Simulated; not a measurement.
# Ga_i (6-fold void) (0) in a 80-atom cell of Ga2O3 (R-3c)

How does the lattice of Ga2O3 (R-3c) respond to Ga_i (6-fold void) at charge 0, and which states lie at the filling edge? The model is a cell of 80 host atoms with 1 Ga put in.

Method: plane-wave PAW DFT, PBEsol and r2SCAN; relaxation and single points of a defect supercell.

## (1) Set-up

The cell holds 81 atoms: 33 Ga and 48 O. Its edges and angles: a = 10.665 Å, b = 10.665 Å, c = 10.665 Å, α = 55.9°, β = 55.9°, γ = 55.9°. It derives from Ga2O3 (space group R-3c). Nearest the centre at fractional (0.011, 0.009, 0.480): Ga81 at 0.00 Å, Ga61 at 1.95 Å, Ga13 at 1.95 Å, O49 at 1.95 Å, O6 at 1.95 Å, O55 at 2.08 Å, O28 at 2.08 Å, O80 at 2.21 Å.

Structure file:

```xyz
81
Lattice="5.0010 2.8873 8.9658 -5.0010 2.8873 8.9658 0.0000 -5.7747 8.9658" Properties=species:S:1:pos:R:3 pbc="T T T"
Ga    0.0000    0.0000   11.5084
Ga    0.0000    0.0000    8.6647
Ga    0.0000    0.0000    1.9403
Ga    0.0000    0.0000    4.7840
O     0.7571    1.5760    5.6036
O     0.9863   -1.4437    5.6036
O    -1.7434   -0.1323    5.6036
O    -0.7571   -1.5760    7.8451
O     1.7434    0.1323    7.8451
O    -0.9863    1.4437    7.8451
Ga    0.0000   -2.8873   15.9913
Ga    0.0000   -2.8873   13.1476
Ga    0.0000   -2.8873    6.4232
Ga    0.0000   -2.8873    9.2670
O     0.7571   -1.3114   10.0866
O     0.9863   -4.3310   10.0866
O    -1.7434   -3.0197   10.0866
O    -0.7571   -4.4633   12.3280
O     1.7434   -2.7550   12.3280
O    -0.9863   -1.4437   12.3280
Ga   -2.5005    1.4437   15.9913
Ga   -2.5005    1.4437   13.1476
Ga   -2.5005    1.4437    6.4232
Ga   -2.5005    1.4437    9.2670
O    -1.7434    3.0197   10.0866
O    -1.5142    0.0000   10.0866
O    -4.2439    1.3114   10.0866
O    -3.2576   -0.1323   12.3280
O    -0.7571    1.5760   12.3280
O    -3.4868    2.8873   12.3280
Ga   -2.5005   -1.4437   20.4742
Ga   -2.5005   -1.4437   17.6305
Ga   -2.5005   -1.4437   10.9061
Ga   -2.5005   -1.4437   13.7499
O    -1.7434    0.1323   14.5695
O    -1.5142   -2.8873   14.5695
O    -4.2439   -1.5760   14.5695
O    -3.2576   -3.0197   16.8109
O    -0.7571   -1.3114   16.8109
O    -3.4868    0.0000   16.8109
Ga    2.5005    1.4437   15.9913
Ga    2.5005    1.4437   13.1476
Ga    2.5005    1.4437    6.4232
Ga    2.5005    1.4437    9.2670
O     3.2576    3.0197   10.0866
O     3.4868    0.0000   10.0866
O     0.7571    1.3114   10.0866
O     1.7434   -0.1323   12.3280
O     4.2439    1.5760   12.3280
O     1.5142    2.8873   12.3280
Ga    2.5005   -1.4437   20.4742
Ga    2.5005   -1.4437   17.6305
Ga    2.5005   -1.4437   10.9061
Ga    2.5005   -1.4437   13.7499
O     3.2576    0.1323   14.5695
O     3.4868   -2.8873   14.5695
O     0.7571   -1.5760   14.5695
O     1.7434   -3.0197   16.8109
O     4.2439   -1.3114   16.8109
O     1.5142    0.0000   16.8109
Ga    0.0000    2.8873   20.4742
Ga    0.0000    2.8873   17.6305
Ga    0.0000    2.8873   10.9061
Ga    0.0000    2.8873   13.7499
O     0.7571    4.4633   14.5695
O     0.9863    1.4437   14.5695
O    -1.7434    2.7550   14.5695
O    -0.7571    1.3114   16.8109
O     1.7434    3.0197   16.8109
O    -0.9863    4.3310   16.8109
Ga    0.0000    0.0000   24.9572
Ga    0.0000    0.0000   22.1134
Ga    0.0000    0.0000   15.3891
Ga    0.0000    0.0000   18.2328
O     0.7571    1.5760   19.0524
O     0.9863   -1.4437   19.0524
O    -1.7434   -0.1323   19.0524
O    -0.7571   -1.5760   21.2938
O     1.7434    0.1323   21.2938
O    -0.9863    1.4437   21.2938
Ga    0.0132   -2.7118    4.4829
```

Known beforehand: the electronic dielectric constant, (4.48, 4.48, 4.34), and the static one, (13.08, 13.08, 18.82), from a response run on this crystal (DFPT, PBEsol) at that run's own cell.

The cell's shortest repeat is 10.0 Å.

Spin is on, and the cell's moment is fixed at 1 μB.

## (2) Relaxation, PBEsol

Each atom starts 0.05 Å or so off its site in a random direction. Forces are taken at one point at (¼, ¼, ¼). The electron count is odd, so at least one spin is unpaired; this run locks the moment at 1 μB.

Input file q0_M1.relax/input.yaml:

```yaml
crystal:
  lattice:
    - [2.50051634, 1.4436738, 4.48291352]
    - [-2.50051634, 1.4436738, 4.48291352]
    - [0.0, -2.88734754, 4.48291354]
  atoms:
    - { symbol: Ga, position: [0.85572467, 0.85572467, 0.85572467] }
    - { symbol: Ga, position: [0.64427533, 0.64427533, 0.64427533] }
    - { symbol: Ga, position: [0.14427533, 0.14427533, 0.14427533] }
    - { symbol: Ga, position: [0.35572467, 0.35572467, 0.35572467] }
    - { symbol: O, position: [0.75, 0.4472156, 0.0527844] }
    - { symbol: O, position: [0.4472156, 0.0527844, 0.75] }
    - { symbol: O, position: [0.0527844, 0.75, 0.4472156] }
    - { symbol: O, position: [0.25, 0.5527844, 0.9472156] }
    - { symbol: O, position: [0.9472156, 0.25, 0.5527844] }
    - { symbol: O, position: [0.5527844, 0.9472156, 0.25] }
  supercell: [2, 2, 2]
  defects:
    - { interstitial: { symbol: Ga, position: [0.011448, 0.008816, 0.479736] } }
basis:
  ecutwfc: 420
  xc_grid: 2
hamiltonian:
  xc: pbesol
  pseudopotentials: { kind: paw, paw: { folder: soft_1 }, xc_functional: pbe }
kpoints:
  mp_grid: { grid: [1, 1, 1], shift: [0.25, 0.25, 0.25] }
magnetization:
  spin_polarized: true
  initial_magnetization: 1
  spin_locking: { lock_magnetization: hard }
scf:
  occupations: { method: fixed }
  max_iter: 80
output:
  forces: true
  charged_corrections:
    epsilon: [4.48, 4.48, 4.34]
    static_epsilon: [13.08, 13.08, 18.82]
relax:
  f_tol: 0.02
  max_steps: 80
  random_displacement: { amplitude: 0.05, seed: 8526 }
checkpoint:
  write: "../q0_M1.relax.run"
  compress: false
  write_wavefunctions: true
  write_every: 100000
```

Launch:

```sh
$ dft run input.yaml --threads 4 --pin off --max-ram 15073MiB --backend cpu --events-out ev --progress --plain --runs-dir out
```

Numbers of over 12 decimals in the logs are rounded to 6 here.

What it wrote:

```text
[... repeated set-up lines and file paths are left out, and long positions are rounded to six places ...]
Engine: dft, aarch64-unknown-linux-gnu
Pseudopotentials: kind: paw
Pseudopotential: Ga, paw, valence charge 13, recommended cutoff 420 eV (normal), soft_1/Ga.paw
Pseudopotential: O, paw, valence charge 6, recommended cutoff 420 eV (normal), soft_1/O.paw
Functional definition: PBEsol
  exchange = pbesol_x
  correlation = pbesol_c
Crystal: 81 atoms, lattice volume = 776.784 Å³
Basis set: ecut = 420 eV, 15215 PW (Γ), exchange–correlation on 144×144×144 points (8 copies of the dense FFT grid, shifted against one another)
Bands: 440, of which v1, the nominal top of the filled ones, is band 359 counted from 1 (358 counted from 0)
Symmetry: 1 space group operations
k-points: 1
Non-local potential: Ga, projectors of the file, l = 0: 2, l = 1: 2, l = 2: 3, l = 3: 1
Non-local potential: O, projectors of the file, l = 0: 2, l = 1: 2, l = 2: 1
PAW form: soft (Blöchl's): semilocal exchange-correlation on the pseudo side does not see the compensation charge
PAW frozen core: Ga, regenerated for the run's functional, and the local potential with it (the file was generated under x = pbe(κ = 0.804, μ = 0.219515), c = pbe(β = 0.066725))
PAW frozen core: O, regenerated for the run's functional, and the local potential with it (the file was generated under x = pbe(κ = 0.804, μ = 0.219515), c = pbe(β = 0.066725))
PAW one-centre angular grid: Ga, 590 points (default); XC on 64 Gauss nodes
PAW one-centre angular grid: O, 110 points (default); XC on 64 Gauss nodes
Initial density: superposition of atomic densities (chi_scale 0.1, normalization cell, long waves kept (reshape's long-wave potential 0.41 eV rms))
Starting moments: Σ|m| = 1 μB on 81 of 81 sites
Initial wavefunctions: pseudopotential atomic-orbital guess
Functional: x = pbesol(κ = 0.804, μ = 0.123457), c = pbesol(β = 0.046)
SCF iter   1: F=—  HF=-150482.827826 eV  |F-HF|=—  |Δ(HF+E_count)|=         —  Δρ=6.05e-2 (↑5.90e-2 ↓6.05e-2)  dr2=5.55e1  dr2_m=1.06e-1  M=1.000 μB ∫|m|=1.036 μB  β_m=0.30  ethr=3.10e-3  ⟨swp⟩=4.0  Hψ=2409  notcnv=0  defer=158
preconditioner: auto → Resta (q_TF=auto, 2.692 Å⁻¹)  ε∞=4.5  [insulator: Δε(μ)=0.555 eV  Ē_g=19.060 eV  n_scr=276 (ndim 8)  ℏωp=35.7 eV  f_vac=0.000  ε∞_Penn≈4.5]
spin=Collinear: Resta preconditioning applied to the charge; magnetization (m = ρ↑ − ρ↓) channel mixes plain (no charge-response kernel on spin).
SCF iter   2: F=—  HF=-150473.304417 eV  |F-HF|=—  |Δ(HF+E_count)|=    9.52e0  Δρ=4.06e-2 (↑3.88e-2 ↓4.06e-2)  dr2=2.33e1  dr2_m=2.48e-2  M=1.000 μB ∫|m|=1.059 μB  β_m=0.58  ethr=3.10e-3  ⟨swp⟩=2.0  Hψ=1589  notcnv=0  defer=157
SCF iter   3: F=—  HF=-150465.419689 eV  |F-HF|=—  |Δ(HF+E_count)|=    7.88e0  Δρ=9.16e-3 (↑9.16e-3 ↓8.91e-3)  dr2=1.76e0  dr2_m=5.77e-3  M=1.000 μB ∫|m|=1.107 μB  β_m=0.57  ethr=3.10e-3  ⟨swp⟩=3.0  Hψ=1589  notcnv=0  defer=156
SCF iter   4: F=—  HF=-150464.914826 eV  |F-HF|=—  |Δ(HF+E_count)|=   5.05e-1  Δρ=2.53e-3 (↑2.33e-3 ↓2.53e-3)  dr2=1.69e-1  dr2_m=4.11e-3  M=1.000 μB ∫|m|=1.118 μB  β_m=0.67  ethr=2.46e-4  ⟨swp⟩=3.0  Hψ=1450  notcnv=0  defer=159
SCF iter   5: F=—  HF=-150464.997424 eV  |F-HF|=—  |Δ(HF+E_count)|=   8.26e-2  Δρ=1.62e-3 (↑1.62e-3 ↓1.44e-3)  dr2=5.44e-2  dr2_m=6.43e-4  M=1.000 μB ∫|m|=1.122 μB  β_m=0.83  ethr=2.36e-5  ⟨swp⟩=2.0  Hψ=1629  notcnv=0  defer=159
SCF iter   6: F=—  HF=-150465.025211 eV  |F-HF|=—  |Δ(HF+E_count)|=   2.78e-2  Δρ=1.34e-3 (↑1.34e-3 ↓9.86e-4)  dr2=4.04e-2  dr2_m=4.69e-4  M=1.000 μB ∫|m|=1.125 μB  β_m=0.67  ethr=7.58e-6  ⟨swp⟩=3.0  Hψ=1451  notcnv=0  defer=159
SCF iter   7: F=—  HF=-150465.018409 eV  |F-HF|=—  |Δ(HF+E_count)|=   6.80e-3  Δρ=2.17e-4 (↑2.17e-4 ↓1.90e-4)  dr2=1.25e-3  dr2_m=2.39e-5  M=1.000 μB ∫|m|=1.125 μB  β_m=0.75  ethr=5.64e-6  ⟨swp⟩=3.0  Hψ=1451  notcnv=0  defer=159
SCF iter   8: F=—  HF=-150465.018360 eV  |F-HF|=—  |Δ(HF+E_count)|=   4.89e-5  Δρ=9.27e-5 (↑9.13e-5 ↓9.27e-5)  dr2=2.54e-4  dr2_m=4.64e-6  M=1.000 μB ∫|m|=1.125 μB  β_m=0.74  ethr=1.75e-7  ⟨swp⟩=2.0  Hψ=1591  notcnv=0  defer=159
SCF iter   9: F=—  HF=-150465.018437 eV  |F-HF|=—  |Δ(HF+E_count)|=   7.72e-5  Δρ=4.31e-5 (↑4.31e-5 ↓4.08e-5)  dr2=4.76e-5  dr2_m=2.11e-7  M=1.000 μB ∫|m|=1.125 μB  β_m=0.69  ethr=3.55e-8  ⟨swp⟩=2.0  Hψ=1443  notcnv=0  defer=159
SCF iter  10: F=—  HF=-150465.018440 eV  |F-HF|=—  |Δ(HF+E_count)|=   3.17e-6  Δρ=1.56e-5 (↑1.56e-5 ↓1.41e-5)  dr2=5.35e-6  dr2_m=9.49e-8  M=1.000 μB ∫|m|=1.125 μB  β_m=0.77  ethr=1.39e-9  ⟨swp⟩=4.0  Hψ=2351  notcnv=0
SCF iter  11: F=-150465.018443 eV  HF=-150465.018443 eV  |F-HF|=2.14e-7  |Δ(HF+E_count)|=   2.53e-6  Δρ=6.49e-6 (↑6.49e-6 ↓6.26e-6)  dr2=1.16e-6  dr2_m=9.75e-9  M=1.000 μB ∫|m|=1.125 μB  ethr=7.46e-10  ⟨swp⟩=3.0  Hψ=2226  notcnv=0
SCF 1 converged in 11 iterations: F = -150465.018443 eV  dr2 = 1.16e-6
  greatest PAW one-centre occupation: 0.998 electrons in one spin orbital (limit 2), on the Ga atom at site 12 (counted from 0), in its partial waves of l = 2
relax step   1: F+E_penalty+E_count = -150465.01844312 eV  Δ(F+E_penalty+E_count) = +0.000e0 eV  max|allowed force component| = 1.083e1 eV/Å  Δτ_max = 0.0000 Å  (11 SCF iters, dr2 threshold 1.00e-5 eV, accepted)
[... the SCF cycles and remarks between the steps are left out from here to the last step ...]
relax step   2: F+E_penalty+E_count = -150469.22768787 eV  Δ(F+E_penalty+E_count) = -4.209e0 eV  max|allowed force component| = 4.229e0 eV/Å  Δτ_max = 0.1920 Å  (7 SCF iters, dr2 threshold 1.00e-4 eV, accepted)
relax step   3: F+E_penalty+E_count = -150471.07291126 eV  Δ(F+E_penalty+E_count) = -1.845e0 eV  max|allowed force component| = 6.402e-1 eV/Å  Δτ_max = 0.2000 Å  (7 SCF iters, dr2 threshold 1.00e-4 eV, accepted)
relax step   4: F+E_penalty+E_count = -150471.15238452 eV  Δ(F+E_penalty+E_count) = -7.947e-2 eV  max|allowed force component| = 1.597e0 eV/Å  Δτ_max = 0.2000 Å  (7 SCF iters, dr2 threshold 2.56e-5 eV, accepted)
relax step   5: F+E_penalty+E_count = -150471.38389196 eV  Δ(F+E_penalty+E_count) = -2.315e-1 eV  max|allowed force component| = 4.616e-1 eV/Å  Δτ_max = 0.0823 Å  (7 SCF iters, dr2 threshold 1.00e-4 eV, accepted)
relax step   6: F+E_penalty+E_count = -150471.44215837 eV  Δ(F+E_penalty+E_count) = -5.827e-2 eV  max|allowed force component| = 6.207e-1 eV/Å  Δτ_max = 0.1351 Å  (8 SCF iters, dr2 threshold 1.78e-5 eV, accepted)
relax step   7: F+E_penalty+E_count = -150471.47584591 eV  Δ(F+E_penalty+E_count) = -3.369e-2 eV  max|allowed force component| = 1.867e-1 eV/Å  Δτ_max = 0.0465 Å  (6 SCF iters, dr2 threshold 3.22e-5 eV, accepted)
relax step   8: F+E_penalty+E_count = -150471.47904323 eV  Δ(F+E_penalty+E_count) = -3.197e-3 eV  max|allowed force component| = 5.911e-2 eV/Å  Δτ_max = 0.0330 Å  (6 SCF iters, dr2 threshold 3.16e-6 eV, accepted)
relax step   9: F+E_penalty+E_count = -150471.48123442 eV  Δ(F+E_penalty+E_count) = -2.191e-3 eV  max|allowed force component| = 4.480e-2 eV/Å  Δτ_max = 0.0171 Å  (7 SCF iters, accepted)
SCF iter   1: F=—  HF=-150471.482530 eV  |F-HF|=—  |Δ(HF+E_count)|=         —  Δρ=2.51e-4 (↑1.73e-4 ↓2.51e-4)  dr2=9.76e-4  dr2_m=5.36e-5  M=1.000 μB ∫|m|=1.126 μB  β_m=0.30  ethr=1.15e-6  ⟨swp⟩=4.0  Hψ=1977  notcnv=0  defer=159
SCF iter   2: F=—  HF=-150471.482401 eV  |F-HF|=—  |Δ(HF+E_count)|=   1.29e-4  Δρ=1.56e-4 (↑1.19e-4 ↓1.56e-4)  dr2=3.31e-4  dr2_m=2.04e-5  M=1.000 μB ∫|m|=1.126 μB  β_m=0.50  ethr=1.36e-7  ⟨swp⟩=1.5  Hψ=1269  notcnv=0  defer=152
SCF iter   3: F=—  HF=-150471.482334 eV  |F-HF|=—  |Δ(HF+E_count)|=   6.67e-5  Δρ=3.97e-5 (↑2.99e-5 ↓3.97e-5)  dr2=2.29e-5  dr2_m=1.25e-6  M=1.000 μB ∫|m|=1.126 μB  β_m=0.52  ethr=4.62e-8  ⟨swp⟩=2.0  Hψ=1349  notcnv=0  defer=152
SCF iter   4: F=—  HF=-150471.481492 eV  |F-HF|=—  |Δ(HF+E_count)|=   8.42e-4  Δρ=8.92e-6 (↑8.92e-6 ↓7.80e-6)  dr2=1.79e-6  dr2_m=3.59e-8  M=1.000 μB ∫|m|=1.126 μB  β_m=0.76  ethr=3.19e-9  ⟨swp⟩=2.0  Hψ=1351  notcnv=0  defer=152
SCF iter   5: F=—  HF=-150471.481493 eV  |F-HF|=—  |Δ(HF+E_count)|=   1.00e-6  Δρ=4.63e-6 (↑4.44e-6 ↓4.63e-6)  dr2=5.03e-7  dr2_m=1.73e-9  M=1.000 μB ∫|m|=1.126 μB  β_m=0.68  ethr=2.50e-10  ⟨swp⟩=2.0  Hψ=1433  notcnv=0  defer=152
SCF iter   6: F=-150471.481493 eV  HF=-150471.481493 eV  |F-HF|=1.10e-8  |Δ(HF+E_count)|=   1.29e-7  Δρ=9.81e-7 (↑9.49e-7 ↓9.81e-7)  dr2=3.24e-8  dr2_m=2.26e-10  M=1.000 μB ∫|m|=1.126 μB  ethr=1.39e-11  ⟨swp⟩=2.0  Hψ=2926  notcnv=0
SCF 10 converged in 6 iterations: F = -150471.481493 eV  dr2 = 3.24e-8
relax step  10: F+E_penalty+E_count = -150471.48149333 eV  Δ(F+E_penalty+E_count) = -2.589e-4 eV  max|allowed force component| = 8.339e-3 eV/Å  Δτ_max = 0.0033 Å  (6 SCF iters, accepted)
NSCF: frozen V_eff on 1 k-points
the band table was solved once a step of the walk had ended and its energy, with any forces and stress, was formed, with the checks that follow a solve (3285 applications of the Hamiltonian). They found nothing against the state; [...]
SCF converged after 6 iterations
Stability checked in part: among states of this total moment the steps that led to this state did not find it unstable. No probe was made; neither looks for a lower state of another moment (fixed_total_moment; see scf.lower_state_search)
Magnetization: 1.0000 μB (359.0000 up, 358.0000 down)
Absolute magnetization: 1.0720 μB (∫|ρ↑−ρ↓|, with the PAW one-centre terms)
Spin contamination: 0.0012 ħ² per cell (⟨S²⟩ above its minimum at these occupations)
Per-site moments (μB) at R_I (Å): [(0.00142975, 0.790086), (0.00274683, 0.794871), (0.00222227, 0.792634), [... 78 left out ...]
Free energy (F): -150471.481493 eV
Harris-Foulkes:  -150471.481493 eV  (|F-HF|=1.10e-8)
Internal energy: -150471.481493 eV  (E = F + TS)
E sigma→0 (E₀):  -150471.481493 eV
Fermi energy:    12.891966 (↑ 12.891966, ↓ 12.098976) eV
--- Per-component energies (eV) ---
  E_band       = 141.115722
  E_kinetic    = 11859.476433
  E_local      = -51964.770878  (includes V_loc(G=0)·N_el)
  E_nonlocal   = -317.992716
  E_hartree    = 31400.470679
  E_xc         = -5453.031772
  E_vxc        = -6199.224687  (∫ρ·V_xc dr)
  E_paw        = -72258.637488  (= ΣΔE_a)
  E_vpaw       = -16037.344932  (= ΣTr[D̂ρ^β])
  E_aug_tail   = 0.030946  (compensation charges beyond the density's cutoff)
  E_ewald      = -63767.198828
  E_core_change = 30.172131  (= ΣΔE_core)
  E_smearing   = -0.000000  (= −TS)
  E_closure    = -0.000000  (closes the sum)
  Σ components = -150471.481493   (vs F -150471.481493, Δ=0.00e0)
--- Forces (eV/Å), atoms counted from 1 ---
  atom   1  Ga     0.00428986     0.00323540    -0.00006541
  atom   2  Ga    -0.00016380     0.00205184     0.00302061
  [... 1 atom left out ...]
  atom   4  Ga     0.00292546     0.00368068     0.00262791
  [... 1 atom left out ...]
  atom   6  O     -0.00184411     0.00833901    -0.00154520
  [... 6 atoms left out ...]
  atom  13  Ga    -0.00009524     0.00064369     0.00583706
  [... 14 atoms left out ...]
  atom  28  O      0.00119491    -0.00335422    -0.00367666
  [... 8 atoms left out ...]
  atom  37  O      0.00426697    -0.00226116     0.00066212
  [... 11 atoms left out ...]
  atom  49  O      0.00105960     0.00379562    -0.00183788
  [... 5 atoms left out ...]
  atom  55  O     -0.00335162    -0.00215139     0.00035640
  [... 5 atoms left out ...]
  atom  61  Ga     0.00145547    -0.00048608    -0.00754046
  [... 18 atoms left out ...]
  atom  80  O     -0.00383126     0.00077364    -0.00398342
  atom  81  Ga    -0.00068122    -0.00403186    -0.00242767
  max |Σ_I F_I| component: 7.82e-5 eV/Å
--- Band table (eV) ---
  k-point 0 ↑: bands = ["-9.7229", "-9.2566", "-9.0014", "-8.8784", [... 432 left out ...] "20.9986", "21.0411", "21.1706", "21.1994"]
  k-point 0 ↓: bands = ["-9.7074", "-9.2402", "-8.9891", "-8.8620", [... 432 left out ...] "21.0187", "21.0574", "21.2005", "21.2199"]
--- Relaxed structure (10 steps of the walk, 10 accepted, 0 SCFs on fresh bases) ---
  F+E_penalty+E_count = -150471.48149333 eV   max|allowed force component| = 8.339e-3 eV/Å
  atoms:
    - { symbol: Ga, position: [0.431070, 0.425977, 0.428406] }
    - { symbol: Ga, position: [0.324778, 0.323510, 0.320565] }
    [... 1 atom left out ...]
    - { symbol: Ga, position: [0.176799, 0.187543, 0.171288] }
    [... 1 atom left out ...]
    - { symbol: O, position: [0.202974, 0.031395, 0.383007] }
    [... 6 atoms left out ...]
    - { symbol: Ga, position: [0.086008, 0.085559, 0.584958] }
    [... 14 atoms left out ...]
    - { symbol: O, position: [0.149715, 0.759166, 0.473289] }
    [... 8 atoms left out ...]
    - { symbol: O, position: [0.031852, 0.883611, 0.701883] }
    [... 11 atoms left out ...]
    - { symbol: O, position: [0.974352, 0.149239, 0.258565] }
    [... 5 atoms left out ...]
    - { symbol: O, position: [0.884058, 0.202501, 0.530781] }
    [... 5 atoms left out ...]
    - { symbol: Ga, position: [0.909273, 0.908866, 0.408392] }
    [... 18 atoms left out ...]
    - { symbol: O, position: [0.759610, 0.973881, 0.648613] }
    - { symbol: Ga, position: [-0.007285, -0.007794, 0.491474] }
```

Run time: 7.1 min. Hardware: 4 threads of Arm Neoverse V1, shared host; peak memory 4 GiB; 28 min of CPU time.

Step by step:

```tsv
step	energy less that of the first step (eV)	largest force component (eV/Å)
1	0.0000	10.8277
2	-4.2092	4.2289
3	-6.0545	0.6402
4	-6.1339	1.5967
5	-6.3654	0.4616
6	-6.4237	0.6207
7	-6.4574	0.1867
8	-6.4606	0.0591
9	-6.4628	0.0448
10	-6.4630	0.0083
```

The atoms that moved most (Å, from the sites as typed, ahead of the random displacement, the mean shift of all atoms taken out):

```tsv
atom	dx	dy	dz	length
Ga61	0.000	0.001	-0.511	0.511
Ga13	0.000	0.002	0.361	0.361
Ga81	-0.013	-0.172	-0.211	0.273
Ga62	0.000	0.003	-0.254	0.254
O49	-0.120	0.172	0.065	0.220
O28	0.208	0.021	0.065	0.219
O80	-0.087	-0.187	0.065	0.216
Ga14	0.000	0.002	0.200	0.200
```

The largest force component ends at 0.0083 eV/Å, within the tolerance of 0.02 eV/Å. The energy fell by 6.46 eV, counted from the randomly displaced start.

Neighbours of Ga81 at the end:

```tsv
atom	distance (Å)
O6	2.035
O55	2.036
O37	2.036
O49	2.128
O28	2.129
O80	2.130
Ga61	2.240
Ga13	2.512
```

[end of part 1 of 2]

[Logs are printed without paths, hosts, clocks, repeated set-up lines and the standing remarks that a program may print on its own settings, such as how far it seeks lower states.]

[Hosts, paths, dates, database ids (printed as entryN), source tags and the programs' standing remarks are cut or masked in the printed files.]

[A defect's name tells the site on which it was built; relaxed atoms can leave that site.]

[For some hosts the program warned that the k-mesh of the response run may be too coarse for force constants and the static dielectric constant; such warnings are not shown here.]
